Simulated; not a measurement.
## Y_Al in Al2O3 (R-3c), charge 0

How does the lattice of Al2O3 (R-3c) respond to Y_Al at charge 0, and which states lie at the filling edge? The model is a cell of 80 host atoms with 1 Al taken out and 1 Y put in.

Program: an electronic-structure code. Level of theory: plane-wave PAW DFT, PBEsol; relaxation and single points of a defect supercell. Results are calculated unless marked as measured.

## Step 1: Starting point

The cell holds 80 atoms: 31 Al, 1 Y and 48 O. Cell: a = 10.278 Å, b = 10.278 Å, c = 10.278 Å, α = 55.3°, β = 55.3°, γ = 55.3°. It derives from Al2O3 (space group R-3c). Nearest the centre at fractional (0.426, 0.426, 0.426): Y2 at 0.00 Å, O49 at 1.86 Å, O20 at 1.86 Å, O26 at 1.86 Å, O47 at 1.97 Å, O25 at 1.97 Å, O18 at 1.97 Å, Al1 at 2.66 Å.

The host's dielectric constants go in as inputs: (3.29, 3.29, 3.26) for the electrons alone, (9.66, 9.66, 11.75) with the ions, from a response run on this crystal (DFPT, PBEsol) at that run's own cell.

The cell's shortest repeat is 9.5 Å.

## Step 2: Relaxation, PBEsol

Each atom starts 0.05 Å or so off its site in a random direction: a symmetric start keeps its symmetry, and would miss off-centre moves and Jahn–Teller distortions. Forces are taken at one point at (¼, ¼, ¼).

q0.relax/input.yaml

```yaml
crystal:
  lattice:
    - [4.77330533, 2.75586912, 8.67524507]
    - [-4.77330533, 2.75586912, 8.67524507]
    - [0.0, -5.51173823, 8.67524507]
  atoms:
    - { symbol: Al, position: [0.3239766, 0.3239766, 0.3239766] }
    - { symbol: "Y", position: [0.4260234, 0.4260234, 0.4260234] }
    - { symbol: Al, position: [0.0739766, 0.0739766, 0.0739766] }
    - { symbol: Al, position: [0.1760234, 0.1760234, 0.1760234] }
    - { symbol: O, position: [0.22208415, 0.02791585, 0.375] }
    - { symbol: O, position: [0.47208415, 0.125, 0.27791585] }
    - { symbol: O, position: [0.02791585, 0.375, 0.22208415] }
    - { symbol: O, position: [0.375, 0.22208415, 0.02791585] }
    - { symbol: O, position: [0.125, 0.27791585, 0.47208415] }
    - { symbol: O, position: [0.27791585, 0.47208415, 0.125] }
    - { symbol: Al, position: [0.3239766, 0.3239766, 0.8239766] }
    - { symbol: Al, position: [0.4260234, 0.4260234, 0.9260234] }
    - { symbol: Al, position: [0.0739766, 0.0739766, 0.5739766] }
    - { symbol: Al, position: [0.1760234, 0.1760234, 0.6760234] }
    - { symbol: O, position: [0.22208415, 0.02791585, 0.875] }
    - { symbol: O, position: [0.47208415, 0.125, 0.77791585] }
    - { symbol: O, position: [0.02791585, 0.375, 0.72208415] }
    - { symbol: O, position: [0.375, 0.22208415, 0.52791585] }
    - { symbol: O, position: [0.125, 0.27791585, 0.97208415] }
    - { symbol: O, position: [0.27791585, 0.47208415, 0.625] }
    - { symbol: Al, position: [0.3239766, 0.8239766, 0.3239766] }
    - { symbol: Al, position: [0.4260234, 0.9260234, 0.4260234] }
    - { symbol: Al, position: [0.0739766, 0.5739766, 0.0739766] }
    - { symbol: Al, position: [0.1760234, 0.6760234, 0.1760234] }
    - { symbol: O, position: [0.22208415, 0.52791585, 0.375] }
    - { symbol: O, position: [0.47208415, 0.625, 0.27791585] }
    - { symbol: O, position: [0.02791585, 0.875, 0.22208415] }
    - { symbol: O, position: [0.375, 0.72208415, 0.02791585] }
    - { symbol: O, position: [0.125, 0.77791585, 0.47208415] }
    - { symbol: O, position: [0.27791585, 0.97208415, 0.125] }
    - { symbol: Al, position: [0.3239766, 0.8239766, 0.8239766] }
    - { symbol: Al, position: [0.4260234, 0.9260234, 0.9260234] }
    - { symbol: Al, position: [0.0739766, 0.5739766, 0.5739766] }
    - { symbol: Al, position: [0.1760234, 0.6760234, 0.6760234] }
    - { symbol: O, position: [0.22208415, 0.52791585, 0.875] }
    - { symbol: O, position: [0.47208415, 0.625, 0.77791585] }
    - { symbol: O, position: [0.02791585, 0.875, 0.72208415] }
    - { symbol: O, position: [0.375, 0.72208415, 0.52791585] }
    - { symbol: O, position: [0.125, 0.77791585, 0.97208415] }
    - { symbol: O, position: [0.27791585, 0.97208415, 0.625] }
    - { symbol: Al, position: [0.8239766, 0.3239766, 0.3239766] }
    - { symbol: Al, position: [0.9260234, 0.4260234, 0.4260234] }
    - { symbol: Al, position: [0.5739766, 0.0739766, 0.0739766] }
    - { symbol: Al, position: [0.6760234, 0.1760234, 0.1760234] }
    - { symbol: O, position: [0.72208415, 0.02791585, 0.375] }
    - { symbol: O, position: [0.97208415, 0.125, 0.27791585] }
    - { symbol: O, position: [0.52791585, 0.375, 0.22208415] }
    - { symbol: O, position: [0.875, 0.22208415, 0.02791585] }
    - { symbol: O, position: [0.625, 0.27791585, 0.47208415] }
    - { symbol: O, position: [0.77791585, 0.47208415, 0.125] }
    - { symbol: Al, position: [0.8239766, 0.3239766, 0.8239766] }
    - { symbol: Al, position: [0.9260234, 0.4260234, 0.9260234] }
    - { symbol: Al, position: [0.5739766, 0.0739766, 0.5739766] }
    - { symbol: Al, position: [0.6760234, 0.1760234, 0.6760234] }
    - { symbol: O, position: [0.72208415, 0.02791585, 0.875] }
    - { symbol: O, position: [0.97208415, 0.125, 0.77791585] }
    - { symbol: O, position: [0.52791585, 0.375, 0.72208415] }
    - { symbol: O, position: [0.875, 0.22208415, 0.52791585] }
    - { symbol: O, position: [0.625, 0.27791585, 0.97208415] }
    - { symbol: O, position: [0.77791585, 0.47208415, 0.625] }
    - { symbol: Al, position: [0.8239766, 0.8239766, 0.3239766] }
    - { symbol: Al, position: [0.9260234, 0.9260234, 0.4260234] }
    - { symbol: Al, position: [0.5739766, 0.5739766, 0.0739766] }
    - { symbol: Al, position: [0.6760234, 0.6760234, 0.1760234] }
    - { symbol: O, position: [0.72208415, 0.52791585, 0.375] }
    - { symbol: O, position: [0.97208415, 0.625, 0.27791585] }
    - { symbol: O, position: [0.52791585, 0.875, 0.22208415] }
    - { symbol: O, position: [0.875, 0.72208415, 0.02791585] }
    - { symbol: O, position: [0.625, 0.77791585, 0.47208415] }
    - { symbol: O, position: [0.77791585, 0.97208415, 0.125] }
    - { symbol: Al, position: [0.8239766, 0.8239766, 0.8239766] }
    - { symbol: Al, position: [0.9260234, 0.9260234, 0.9260234] }
    - { symbol: Al, position: [0.5739766, 0.5739766, 0.5739766] }
    - { symbol: Al, position: [0.6760234, 0.6760234, 0.6760234] }
    - { symbol: O, position: [0.72208415, 0.52791585, 0.875] }
    - { symbol: O, position: [0.97208415, 0.625, 0.77791585] }
    - { symbol: O, position: [0.52791585, 0.875, 0.72208415] }
    - { symbol: O, position: [0.875, 0.72208415, 0.52791585] }
    - { symbol: O, position: [0.625, 0.77791585, 0.97208415] }
    - { symbol: O, position: [0.77791585, 0.97208415, 0.625] }
  host:
    repeats: [2, 2, 2]
    atoms:
      - { symbol: Al, position: [0.6479532, 0.6479532, 0.6479532] }
      - { symbol: Al, position: [0.8520468, 0.8520468, 0.8520468] }
      # ... 8 more atoms of the perfect host
basis:
  ecutwfc: 420
  xc_grid: 2
hamiltonian:
  xc: pbesol
  pseudopotentials: { kind: paw, paw: { folder: soft_1 }, xc_functional: pbe }
kpoints:
  mp_grid: { grid: [1, 1, 1], shift: [0.25, 0.25, 0.25] }
scf:
  occupations: { method: fixed }
  max_iter: 60
output:
  forces: true
  charged_corrections:
    epsilon: [3.29, 3.29, 3.26]
    static_epsilon: [9.66, 9.66, 11.75]
    defect_position: [0.426023, 0.426023, 0.426023]
relax:
  f_tol: 0.02
  max_steps: 80
  random_displacement: { amplitude: 0.05, seed: 468 }
checkpoint:
  write: "../q0.relax.run"
  compress: false
  write_wavefunctions: true
  write_every: 100000
```

The run is started by

```
dft run input.yaml --threads 4 --pin off --max-ram 7536MiB --backend cpu --events-out ev --progress --plain --runs-dir out
```

Numbers of over 12 decimals in the logs are rounded to 6 here.

Output:

```text
[... repeated set-up lines and file paths are left out, and long positions are rounded to six places ...]
Engine: dft, x86_64-unknown-linux-gnu
Pseudopotentials: kind: paw
Pseudopotential: Al, paw, valence charge 3, recommended cutoff 420 eV (normal), soft_1/Al.paw
Pseudopotential: Y, paw, valence charge 11, recommended cutoff 420 eV (normal), soft_1/Y.paw
Pseudopotential: O, paw, valence charge 6, recommended cutoff 420 eV (normal), soft_1/O.paw
Functional definition: PBEsol
  exchange = pbesol_x
  correlation = pbesol_c
Crystal: 80 atoms, lattice volume = 684.717 Å³
Basis set: ecut = 420 eV, 13355 PW (Γ), exchange–correlation on 144×144×144 points (8 copies of the dense FFT grid, shifted against one another)
Bands: 276, of which v1, the nominal top of the filled ones, is band 196 counted from 1 (195 counted from 0)
Symmetry: 1 space group operations
k-points: 1
Non-local potential: Al, projectors of the file, l = 0: 2, l = 1: 2, l = 2: 1
Non-local potential: Y, projectors of the file, l = 0: 3, l = 1: 2, l = 2: 2, l = 3: 1
Non-local potential: O, projectors of the file, l = 0: 2, l = 1: 2, l = 2: 1
PAW form: soft (Blöchl's): semilocal exchange-correlation on the pseudo side does not see the compensation charge
PAW frozen core: Al, regenerated for the run's functional, and the local potential with it (the file was generated under x = pbe(κ = 0.804, μ = 0.219515), c = pbe(β = 0.066725))
PAW frozen core: Y, regenerated for the run's functional, and the local potential with it (the file was generated under x = pbe(κ = 0.804, μ = 0.219515), c = pbe(β = 0.066725))
PAW frozen core: O, regenerated for the run's functional, and the local potential with it (the file was generated under x = pbe(κ = 0.804, μ = 0.219515), c = pbe(β = 0.066725))
PAW one-centre angular grid: Al, 110 points (default); XC on 64 Gauss nodes
PAW one-centre angular grid: Y, 590 points (default); XC on 64 Gauss nodes
PAW one-centre angular grid: O, 110 points (default); XC on 64 Gauss nodes
Initial density: superposition of atomic densities (chi_scale 0.1, normalization cell, long waves kept (reshape's long-wave potential 0.27 eV rms))
Initial wavefunctions: pseudopotential atomic-orbital guess
Functional: x = pbesol(κ = 0.804, μ = 0.123457), c = pbesol(β = 0.046)
SCF iter   1: F=—  HF=-47126.974682 eV  |F-HF|=—  |Δ(HF+E_count)|=         —  Δρ=1.19e-1  dr2=1.10e2  ethr=3.10e-3  ⟨swp⟩=5.0  Hψ=840  notcnv=0  defer=77
preconditioner: auto → Resta (q_TF=auto, 2.486 Å⁻¹)  ε∞=3.3  [insulator: Δε(μ)=4.738 eV  Ē_g=18.293 eV  n_scr=174 (ndim 8)  ℏωp=28.0 eV  f_vac=0.000  ε∞_Penn≈3.3]
SCF iter   2: F=—  HF=-47096.322459 eV  |F-HF|=—  |Δ(HF+E_count)|=    3.07e1  Δρ=4.25e-2  dr2=1.15e1  ethr=3.10e-3  ⟨swp⟩=4.0  Hψ=492  notcnv=0  defer=76
SCF iter   3: F=—  HF=-47093.229670 eV  |F-HF|=—  |Δ(HF+E_count)|=    3.09e0  Δρ=1.89e-2  dr2=1.84e0  ethr=2.94e-3  ⟨swp⟩=2.0  Hψ=436  notcnv=0  defer=78
SCF iter   4: F=—  HF=-47092.839141 eV  |F-HF|=—  |Δ(HF+E_count)|=   3.91e-1  Δρ=3.34e-3  dr2=5.42e-2  ethr=4.69e-4  ⟨swp⟩=3.0  Hψ=401  notcnv=0  defer=78
SCF iter   5: F=—  HF=-47092.846072 eV  |F-HF|=—  |Δ(HF+E_count)|=   6.93e-3  Δρ=1.53e-3  dr2=1.07e-2  ethr=1.38e-5  ⟨swp⟩=3.0  Hψ=437  notcnv=0  defer=78
SCF iter   6: F=—  HF=-47092.844396 eV  |F-HF|=—  |Δ(HF+E_count)|=   1.68e-3  Δρ=3.62e-4  dr2=6.61e-4  ethr=2.74e-6  ⟨swp⟩=2.0  Hψ=398  notcnv=0  defer=78
SCF iter   7: F=—  HF=-47092.845183 eV  |F-HF|=—  |Δ(HF+E_count)|=   7.87e-4  Δρ=8.28e-5  dr2=4.31e-5  ethr=1.69e-7  ⟨swp⟩=2.0  Hψ=472  notcnv=0  defer=78
SCF iter   8: F=—  HF=-47092.845194 eV  |F-HF|=—  |Δ(HF+E_count)|=   1.14e-5  Δρ=5.28e-5  dr2=1.39e-5  ethr=2.55e-9  ⟨swp⟩=4.0  Hψ=815  notcnv=0
SCF iter   9: F=-47092.845192 eV  HF=-47092.845192 eV  |F-HF|=3.53e-8  |Δ(HF+E_count)|=   2.41e-6  Δρ=8.01e-6  dr2=2.96e-7  ethr=2.55e-9  ⟨swp⟩=4.0  Hψ=698  notcnv=0
SCF 1 converged in 9 iterations: F = -47092.845192 eV  dr2 = 2.96e-7
  greatest PAW one-centre occupation: 0.995 electrons in one spin orbital (limit 2), on the Y atom at site 1 (counted from 0), in its partial waves of l = 0
relax step   1: F+E_penalty+E_count = -47092.84519193 eV  Δ(F+E_penalty+E_count) = +0.000e0 eV  max|allowed force component| = 9.039e0 eV/Å  Δτ_max = 0.0000 Å  (9 SCF iters, dr2 threshold 1.00e-5 eV, accepted)
[... the SCF cycles and remarks between the steps are left out from here to the last step ...]
relax step   2: F+E_penalty+E_count = -47098.90221370 eV  Δ(F+E_penalty+E_count) = -6.057e0 eV  max|allowed force component| = 2.270e0 eV/Å  Δτ_max = 0.1956 Å  (6 SCF iters, dr2 threshold 1.00e-4 eV, accepted)
relax step   3: F+E_penalty+E_count = -47100.18385815 eV  Δ(F+E_penalty+E_count) = -1.282e0 eV  max|allowed force component| = 9.927e-1 eV/Å  Δτ_max = 0.2000 Å  (6 SCF iters, dr2 threshold 1.00e-4 eV, accepted)
relax step   4: F+E_penalty+E_count = -47100.47493770 eV  Δ(F+E_penalty+E_count) = -2.911e-1 eV  max|allowed force component| = 1.339e-1 eV/Å  Δτ_max = 0.0720 Å  (5 SCF iters, dr2 threshold 6.21e-5 eV, accepted)
relax step   5: F+E_penalty+E_count = -47100.48127085 eV  Δ(F+E_penalty+E_count) = -6.333e-3 eV  max|allowed force component| = 3.565e-2 eV/Å  Δτ_max = 0.0101 Å  (5 SCF iters, dr2 threshold 1.12e-6 eV, accepted)
SCF iter   1: F=—  HF=-47100.481078 eV  |F-HF|=—  |Δ(HF+E_count)|=         —  Δρ=1.46e-4  dr2=1.52e-4  ethr=2.70e-7  ⟨swp⟩=4.0  Hψ=541  notcnv=0  defer=77
SCF iter   2: F=—  HF=-47100.481033 eV  |F-HF|=—  |Δ(HF+E_count)|=   4.48e-5  Δρ=7.21e-5  dr2=3.71e-5  ethr=3.88e-8  ⟨swp⟩=2.0  Hψ=335  notcnv=0  defer=75
SCF iter   3: F=—  HF=-47100.481506 eV  |F-HF|=—  |Δ(HF+E_count)|=   4.72e-4  Δρ=2.35e-5  dr2=3.16e-6  ethr=9.48e-9  ⟨swp⟩=2.0  Hψ=397  notcnv=0  defer=75
SCF iter   4: F=—  HF=-47100.481505 eV  |F-HF|=—  |Δ(HF+E_count)|=   7.38e-7  Δρ=7.59e-6  dr2=3.37e-7  ethr=8.07e-10  ⟨swp⟩=2.0  Hψ=394  notcnv=0  defer=75
SCF iter   5: F=-47100.481505 eV  HF=-47100.481505 eV  |F-HF|=7.05e-9  |Δ(HF+E_count)|=   6.68e-8  Δρ=1.71e-6  dr2=1.75e-8  ethr=2.55e-11  ⟨swp⟩=4.0  Hψ=781  notcnv=0
SCF 6 converged in 5 iterations: F = -47100.481505 eV  dr2 = 1.75e-8
relax step   6: F+E_penalty+E_count = -47100.48150486 eV  Δ(F+E_penalty+E_count) = -2.340e-4 eV  max|allowed force component| = 1.248e-3 eV/Å  Δτ_max = 0.0029 Å  (5 SCF iters, accepted)
NSCF: frozen V_eff on 1 k-points
the band table was solved once a step of the walk had ended and its energy, with any forces and stress, was formed, with the checks that follow a solve (1432 applications of the Hamiltonian). They found nothing against the state; [...]
SCF converged after 5 iterations
Free energy (F): -47100.481505 eV
Harris-Foulkes:  -47100.481505 eV  (|F-HF|=7.05e-9)
Internal energy: -47100.481505 eV  (E = F + TS)
E sigma→0 (E₀):  -47100.481505 eV
Fermi energy:    8.011987 eV
--- Per-component energies (eV) ---
  E_band       = 448.591426
  E_kinetic    = 9410.016739
  E_local      = -16129.423273  (includes V_loc(G=0)·N_el)
  E_nonlocal   = 2850.197928
  E_hartree    = 6092.067976
  E_xc         = -4827.768542
  E_vxc        = -5600.251359  (∫ρ·V_xc dr)
  E_paw        = -24489.824150  (= ΣΔE_a)
  E_vpaw       = -2266.127012  (= ΣTr[D̂ρ^β])
  E_aug_tail   = 0.038114  (compensation charges beyond the density's cutoff)
  E_ewald      = -20008.222200
  E_core_change = 2.435904  (= ΣΔE_core)
  E_smearing   = -0.000000  (= −TS)
  E_closure    = -0.000000  (closes the sum)
  Σ components = -47100.481505   (vs F -47100.481505, Δ=0.00e0)
--- Forces (eV/Å), atoms counted from 1 ---
  atom   1  Al     0.00006202    -0.00010291     0.00003240
  atom   2  Y     -0.00029543     0.00023692    -0.00117361
  [... 15 atoms left out ...]
  atom  18  O      0.00084015    -0.00065067    -0.00045530
  [... 1 atom left out ...]
  atom  20  O      0.00007852    -0.00041193    -0.00029298
  [... 4 atoms left out ...]
  atom  25  O     -0.00070847    -0.00016008    -0.00047772
  atom  26  O     -0.00000371     0.00044992    -0.00042485
  [... 20 atoms left out ...]
  atom  47  O     -0.00007208     0.00124805    -0.00079432
  [... 1 atom left out ...]
  atom  49  O      0.00005769    -0.00044026    -0.00056428
  [... 3 atoms left out ...]
  atom  53  Al     0.00092140    -0.00009960    -0.00017765
  [... 9 atoms left out ...]
  atom  63  Al    -0.00017400     0.00033476     0.00001090
  [... 17 atoms left out ...]
  max |Σ_I F_I| component: 1.56e-5 eV/Å
--- Band table (eV) ---
  k-point 0: bands = ["-30.7155", "-12.2306", "-12.2302", "-11.6989", [... 268 left out ...] "20.6364", "20.7595", "20.7830", "20.9240"]
--- Relaxed structure (6 steps of the walk, 6 accepted, 0 SCFs on fresh bases) ---
  F+E_penalty+E_count = -47100.48150486 eV   max|allowed force component| = 1.248e-3 eV/Å
  atoms:
    - { symbol: Al, position: [0.325684, 0.325880, 0.325892] }
    - { symbol: Y, position: [0.438081, 0.438266, 0.438295] }
    [... 15 atoms left out ...]
    - { symbol: O, position: [0.378786, 0.209856, 0.529579] }
    [... 1 atom left out ...]
    - { symbol: O, position: [0.245595, 0.471998, 0.660195] }
    [... 4 atoms left out ...]
    - { symbol: O, position: [0.209660, 0.529567, 0.378997] }
    - { symbol: O, position: [0.471800, 0.660174, 0.245815] }
    [... 20 atoms left out ...]
    - { symbol: O, position: [0.529374, 0.378979, 0.209875] }
    [... 1 atom left out ...]
    - { symbol: O, position: [0.659994, 0.245796, 0.472001] }
    [... 3 atoms left out ...]
    - { symbol: Al, position: [0.578931, 0.064870, 0.574488] }
    [... 9 atoms left out ...]
    - { symbol: Al, position: [0.574277, 0.579128, 0.064884] }
    [... 17 atoms left out ...]
```

Run time: 2.7 min. Hardware: 4 threads of AMD EPYC 7571, shared host; peak memory 1.5 GiB; 9.4 min of CPU time.

Relaxation path:

| step | energy less that of the first step (eV) | largest force component (eV/Å) |
| --- | --- | --- |
| 1 | 0.0000 | 9.0385 |
| 2 | -6.0570 | 2.2697 |
| 3 | -7.3387 | 0.9927 |
| 4 | -7.6297 | 0.1339 |
| 5 | -7.6361 | 0.0357 |
| 6 | -7.6363 | 0.0012 |

The atoms that moved most (Å, from the sites as typed, ahead of the random displacement):

| atom | dx | dy | dz | length |
| --- | --- | --- | --- | --- |
| O49 | 0.321 | 0.009 | 0.026 | 0.322 |
| O20 | -0.153 | -0.283 | 0.026 | 0.322 |
| O26 | -0.168 | 0.274 | 0.026 | 0.322 |
| Y2 | 0.000 | 0.000 | 0.319 | 0.319 |
| O18 | 0.077 | -0.032 | -0.057 | 0.101 |
| O25 | -0.066 | -0.051 | -0.057 | 0.101 |
| O47 | -0.011 | 0.083 | -0.057 | 0.101 |
| Al41 | 0.067 | 0.042 | 0.030 | 0.084 |

The largest force component ends at 0.0012 eV/Å, within the tolerance of 0.02 eV/Å. The energy fell by 7.64 eV, counted from the randomly displaced start.

Neighbours of Y2 at the end:

| atom | distance (Å) |
| --- | --- |
| O49 | 2.055 |
| O20 | 2.055 |
| O26 | 2.055 |
| O18 | 2.288 |
| O47 | 2.288 |
| O25 | 2.288 |
| Al1 | 2.925 |
| Al53 | 2.943 |
| Al33 | 2.943 |
| Al63 | 2.943 |

(Part 1 of 2 ends here.)

[Logs are printed without paths, hosts, clocks, repeated set-up lines and the standing remarks that a program may print on its own settings, such as how far it seeks lower states.]

[Hosts, paths, dates, database ids (printed as entryN), source tags and the programs' standing remarks are cut or masked in the printed files.]

[A defect's name tells the site on which it was built; relaxed atoms can leave that site.]

[For some hosts the program warned that the k-mesh of the response run may be too coarse for force constants and the static dielectric constant; such warnings are not shown here.]
